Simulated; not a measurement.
# SiC (P6_3mc): Mg_i (void), q = +1, part 2 of 2

Wanted: the geometry of Mg_i (void) at charge +1 in SiC (P6_3mc), and the states that it brings. We take a cell of 108 host atoms with 1 Mg put in.

Plane-wave PAW DFT, r2SCAN; relaxation and single points of a defect supercell at fixed charge in a uniform background.

So far: The structure; Relaxing the atoms, r2SCAN.

## (3) Levels and charges at this geometry

Level of this step: plane-wave PAW DFT, r2SCAN; single point of a charged defect supercell on the structure relaxed with r2SCAN; PAW set soft_1.

Defect states can disperse in a cell of this size, so the energy is taken again at a 2×2×2 shifted mesh, on the relaxed structure. This run also reports how far each state near the gap is spread, and the spin density at the nuclei.

The sampling is now a 2×2×2 shifted mesh.

File qp1_M1.point/input.yaml:

```yaml
crystal:
  checkpoint: "../qp1_M1.relax.run"
  host: checkpoint
total_charge: 1
basis:
  ecutwfc: 500
  xc_grid: 2
hamiltonian:
  xc: r2scan
  pseudopotentials: { kind: paw, paw: { folder: soft_1 } }
kpoints:
  mp_grid: { grid: [2, 2, 2], shift: [0.5, 0.5, 0.5] }
magnetization:
  spin_polarized: true
  initial_magnetization: 1
  spin_locking: { lock_magnetization: hard }
scf:
  occupations: { method: fermi_dirac, width: 0.01 }
  max_iter: 100
output:
  forces: true
  eigenvalues: true
  charged_corrections:
    epsilon: [7.09, 7.09, 7.35]
    static_epsilon: [10.43, 10.43, 10.95]
    defect_position: [0.111111, 0.222222, 0.437048]
  eigenstates: { localisation: true }
  populations: true
  efg: {}
checkpoint:
  read: "../qp1_M1.relax.run"
  write: "../qp1_M1.point.run"
  compress: false
  write_wavefunctions: false
  write_every: 100000
```

Started as:

```sh
dft run input.yaml --threads 4 --pin off --max-ram 15073MiB --backend cpu --events-out ev --progress --plain --runs-dir out
```

Numbers of over 12 decimals in the logs are rounded to 6 here.

The program printed:

```text
[...]
crystal.checkpoint: the structure is that of <dir>, a `relax` run, at its step 10: its result, under r2scan at a charge of 1 e; 109 atoms read, 0 with a starting moment; crystal.structure_sha256 for this input is
[...]
Crystal: 109 atoms, lattice volume = 1116.095 Å³
Basis set: ecut = 500 eV, 28399 PW (Γ), exchange–correlation on 144×144×240 points (8 copies of the dense FFT grid, shifted against one another)
Bands: 330, of which v1, the nominal top of the filled ones, is band 221 counted from 1 (220 counted from 0)
Symmetry: 1 space group operations
[...]
k-points: 4 of 8 (time reversal used)
[...]
Stability of the state it starts from, as read at its close in the collinear treatment: not read, because the mixer in use, unlike msr1, does not test its closes by its own steps (another_mixer); its run was given moments
Starting moments: Σ|m| = 1 μB on 109 of 109 sites; this step starts from the density that it was given
[...]
SCF iter   1: F=—  HF=-50062.851497 eV  |F-HF|=—  |Δ(HF+E_count)|=         —  Δρ=1.54e-3 (↑1.54e-3 ↓1.54e-3)  dr2=8.89e-2  dr2_τ=1.14e-3  dr2_m=2.16e-3  M=1.000 μB ∫|m|=1.079 μB  β_m=1.20  ethr=2.06e-5  ⟨swp⟩=8.5  Hψ=19639  notcnv=0  defer=2
[...]
spin=Collinear: Kerker preconditioning applied to the charge; magnetization (m = ρ↑ − ρ↓) channel mixes plain (no charge-response kernel on spin).
SCF iter   2: F=—  HF=-50062.866535 eV  |F-HF|=—  |Δ(HF+E_count)|=   1.50e-2  Δρ=1.11e-3 (↑1.10e-3 ↓1.11e-3)  dr2=6.54e-2  dr2_τ=1.19e-4  dr2_m=1.12e-4  M=1.000 μB ∫|m|=1.071 μB  β_m=1.20  ethr=2.02e-5  ⟨swp⟩=5.1  Hψ=5046  notcnv=0  defer=1  κ⁻¹=1.0e0(r=1)
[...]
SCF iter  12: F=-50062.866776 eV  HF=-50062.866776 eV  |F-HF|=1.75e-10  |Δ(HF+E_count)|=   3.36e-9  Δρ=3.87e-7 (↑3.87e-7 ↓3.78e-7)  dr2=4.59e-9  dr2_τ=2.30e-11  dr2_m=7.90e-11  M=1.000 μB ∫|m|=1.069 μB  ethr=3.84e-12  ⟨swp⟩=3.0  Hψ=5223  notcnv=0
SCF 1 converged in 12 iterations: F = -50062.866776 eV  dr2 = 4.59e-9
[...]
this state was not tested for a lower state beside it, because the mixer in use, unlike msr1, does not test its closes by its own steps (another_mixer; see scf.mixing.algorithm and scf.lower_state_search)
SCF converged after 12 iterations
Magnetization: 1.0000 μB (221.0000 up, 220.0000 down)
Absolute magnetization: 1.0723 μB (∫|ρ↑−ρ↓|, with the PAW one-centre terms)
[...]
Per-site moments (μB) at R_I (Å): [(0.0012522, 0.774579), (0.00255682, 0.759381), (0.00417238, 0.771730), [... 106 left out ...]
Free energy (F): -50062.866776 eV
[...]
Internal energy: -50062.862575 eV  (E = F + TS)
E sigma→0 (E₀):  -50062.864675 eV
Entropy (-TS):   -0.004200 eV (-0.039 meV/atom)
Fermi energy:    12.154262 (↑ 12.205431, ↓ 10.842675) eV
[...]
--- Forces (eV/Å), atoms counted from 1 ---
  atom   1  Si     0.09517382    -0.05172128     0.10000404
  atom   2  Si    -0.05863959     0.03651586    -0.02355405
  [... 2 atoms left out ...]
  atom   5  Si    -0.11084598     0.01654772    -0.13166190
  [... 2 atoms left out ...]
  atom   8  C      0.18267881    -0.03186871     0.05464149
  [... 2 atoms left out ...]
  atom  11  C     -0.09171159     0.07417684     0.01469047
  [... 5 atoms left out ...]
  atom  17  Si     0.05796034    -0.02870024    -0.02422101
  [... 2 atoms left out ...]
  atom  20  C      0.10488248    -0.07615502     0.02128032
  [... 2 atoms left out ...]
  atom  23  C      0.01540699     0.03487044     0.08046124
  [... 29 atoms left out ...]
  atom  53  Si    -0.08747246     0.07140798    -0.13069310
  [... 2 atoms left out ...]
  atom  56  C      0.11530905    -0.14242778     0.04844225
  [... 26 atoms left out ...]
  atom  83  C     -0.00128907     0.01558526     0.07590133
  [... 25 atoms left out ...]
  atom 109  Mg     0.02286516    -0.03101571    -0.08063845
  max |Σ_I F_I| component: 2.16e-2 eV/Å
--- PAW observables at the nuclei: V_zz in 10²¹ V/m², potentials from the cell's mean, atoms counted from 1 ---
  [... 8 lines on atoms farther from the defect left out ...]
  atom   5  Si V_zz =    -5.626343   η = 0.3610   by run symmetry: allowed
            electrostatic potential = -1361.092156 V   contact ρ = 12851.485506 e/Å³   contact ρ_s (e/Å³): all electrons +0.129814, valence +0.125446
  [... 4 lines on atoms farther from the defect left out ...]
  atom   8  C  V_zz =    -0.902620   η = 0.6515   by run symmetry: allowed
[...]
atom  11  C  V_zz =    +0.612939   η = 0.7270   by run symmetry: allowed
[...]
atom  17  Si V_zz =    -5.832042   η = 0.2687   by run symmetry: allowed
[...]
atom  20  C  V_zz =    -0.884816   η = 0.6916   by run symmetry: allowed
[...]
atom  23  C  V_zz =    +0.586393   η = 0.6854   by run symmetry: allowed
[...]
atom  53  Si V_zz =    -5.670249   η = 0.3539   by run symmetry: allowed
[...]
atom  56  C  V_zz =    -0.903571   η = 0.6523   by run symmetry: allowed
[...]
atom  83  C  V_zz =    +0.590972   η = 0.7081   by run symmetry: allowed
[...]
atom 109  Mg V_zz =    +1.373959   η = 0.0561   by run symmetry: allowed
[...]
F Makov-Payne    = n/a  (the rows are of the electrons' constant alone; dft place-levels tells what screens the charge)
[...]
--- Band table (eV; the first three rows and the last of 8) ---
[...]
[... further k-points left out ...]
--- Löwdin populations: 109 sites ---
  site symbol       q [e]    m [muB]
     0     Si      2.9257     0.0061
     1     Si      3.0155     0.0108
  [... 2 atoms left out ...]
     4     Si      3.0770     0.0373
  [... 2 atoms left out ...]
     7      C      5.0545     0.0057
  [... 2 atoms left out ...]
    10      C      4.9946     0.0072
  [... 5 atoms left out ...]
    16     Si      3.0736     0.0266
  [... 2 atoms left out ...]
    19      C      5.0529     0.0044
  [... 2 atoms left out ...]
    22      C      4.9946     0.0070
  [... 29 atoms left out ...]
    52     Si      3.0773     0.0374
  [... 2 atoms left out ...]
    55      C      5.0545     0.0057
  [... 26 atoms left out ...]
    82      C      4.9939     0.0068
  [... 25 atoms left out ...]
   108     Mg      8.2723     0.0028
  spilling = 0.010439 (of n_electrons = 441.000000)
```

Run time: 11 min. Hardware: 4 threads of Arm Neoverse V1, shared host; peak memory 9.3 GiB.

Under r2SCAN at a 2×2×2 shifted mesh the largest force component on this structure is 0.21 eV/Å, so it isn't at rest in these settings.

From eigenstates.tsv, first k-point; energies on the run's zero. The participation number counts the atoms that a state is spread over, of 109; bands count from 0.

```
spin  band  energy (eV)  occupation  participation  largest share on  share
down   214        8.864        1.00           56.0               C84   0.04
down   215        8.890        1.00           67.0               C70   0.03
down   216        9.070        1.00           78.0               C55   0.02
down   217        9.087        1.00           77.6               C84   0.02
down   218        9.204        1.00           66.4                C7   0.03
down   219        9.321        1.00           69.2               C72   0.02
down   220       12.287        0.00           79.3              Si53   0.03
down   221       12.356        0.00           97.5              Si17   0.02
down   222       12.578        0.00           83.4               Si4   0.02
down   223       12.644        0.00           94.1              Si17   0.02
down   224       12.914        0.00          100.5              Si89   0.02
  up   215        8.883        1.00           66.2               C70   0.03
  up   216        9.062        1.00           78.0               C55   0.02
  up   217        9.081        1.00           77.4               C84   0.02
  up   218        9.198        1.00           66.0                C7   0.03
  up   219        9.316        1.00           69.2               C72   0.02
  up   220       12.203        0.56           69.7              Si53   0.03
  up   221       12.312        0.00           93.9              Si17   0.02
  up   222       12.530        0.00           76.9               Si4   0.02
  up   223       12.605        0.00           91.4              Si16   0.02
  up   224       12.864        0.00           98.7              Si53   0.02
  up   225       13.321        0.00           94.7              Si53   0.02
```

Löwdin populations of the atoms near the centre, and their excess over far atoms of the same element, which can also hold differences between inequivalent host sites (the log counts sites from 0):

```
 atom  distance from the centre (Å)  electrons  excess
Mg109                          0.04      8.272       -
   C8                          2.03      5.055   0.080
  C56                          2.04      5.054   0.080
  C20                          2.05      5.053   0.078
  Si5                          2.23      3.077   0.141
 Si17                          2.23      3.074   0.138
 Si53                          2.23      3.077   0.141
  C23                          2.35      4.995   0.020
```

The atoms' spheres hold 0.19 of the 1 μB, none over 0.01 μB.

Contact couplings A = (2/3) μ0 ge μB gN μN ρs / (2S h), for each element's most abundant magnetic isotope:

```
atom  isotope  distance from the centre (Å)  contact spin density (e/Å³)  A (MHz)
 C71      13C                          4.96                        0.160     26.7
 C11      13C                          2.36                        0.154     25.6
 C93      13C                          6.74                        0.147     24.5
 C95      13C                          3.99                        0.143     23.9
 C23      13C                          2.35                        0.139     23.2
 C83      13C                          2.36                        0.137     22.9
 C47      13C                          4.96                        0.136     22.7
 C35      13C                          4.96                        0.136     22.7
 C45      13C                          5.13                        0.112     18.6
 C33      13C                          5.13                        0.112     18.6
```

From the caveats of place-levels on the r2SCAN run of this state at a 2×2×2 shifted mesh, each cut to its opening words:

- charge +1 (1 μB): how wide its charge is, is not read beside other atoms or cores, and a band state would take no correction
- charge +1 (1 μB): its alignment with the host at atomic sites is doubtful: the mean over the far sites moves by -0.0898 eV from their farther parts to their nearer, more than [...]
- charge +1 (1 μB): the host's ions (past the first shell or, of a walk that freed a part, those that it held) aren't shown at rest: they stand up to 0.104 Å off their sites, 2.75 [...]
- charge +1 (1 μB): its sublattices stand up to 0.0259 Å off the host's, which by the two runs' forces adds about +0.02 eV to its energy against the host's, and moves the band [...]
- charge +1 (1 μB): its moments are held at its close (magnetization.spin_locking), by a field of 0.051 eV a Bohr magneton, and its energy and levels are of the state that this [...]
- charge +1 (1 μB): flagged: stability check not made

## (4) Outcome

| Property | Result |
| --- | --- |
| charge | +1 |
| total moment | 1.00 μB, locked in the input |
| energy gained in the first finished relaxation of this state as set up | 7.52 eV, from the start as set up |
| largest displacement from the places given at the start | 0.22 Å |
| neighbours of Mg109 | C 2.02, C 2.02, C 2.03, Si 2.24, Si 2.25, Si 2.25 Å |
| states at the filling edge | filled in part |

What this shows: At charge +1 the cell relaxes by 7.52 eV from its start (a figure that depends in part on that start) in its first finished relaxation; after the last one (r2SCAN) atoms stand up to 0.22 Å from the places given at the start. place-levels (r2SCAN) holds charge +1 at 1 μB, and puts (+2/+1) at 2.14 eV and (+1/0) at 2.43 eV above the valence top, with a gap of 2.37 eV. The energy fell by 7.517 eV from the randomly displaced start; against the sites as typed, Si17 ends farthest off, by 0.22 Å, once the mean shift is taken out. Against a neutral run at the same places, place-levels reads the difference in charge as wide (3.47 Å where it is widest against the cell, wide from 1.39 Å); the carrier so read can be that of either run. Under r2SCAN at a 2×2×2 shifted mesh, some levels at the filling edge are filled in part, under a smearing of 0.01 eV. Under r2SCAN the spin or a carrier reads as spread out; as far as it is, those hyperfine couplings shrink as the cell grows and aren't those of a centre alone. What this leaves open: r2SCAN makes the gap too small and tends to spread out bound carriers; force components of up to 0.21 eV/Å remain in a run at the final settings.

[Logs are printed without paths, hosts, clocks, repeated set-up lines and the standing remarks that a program may print on its own settings, such as how far it seeks lower states.]

[Hosts, paths, dates, database ids (printed as entryN), source tags and the programs' standing remarks are cut or masked in the printed files.]

[A defect's name tells the site on which it was built; relaxed atoms can leave that site.]

[For some hosts the program warned that the k-mesh of the response run may be too coarse for force constants and the static dielectric constant; such warnings are not shown here.]
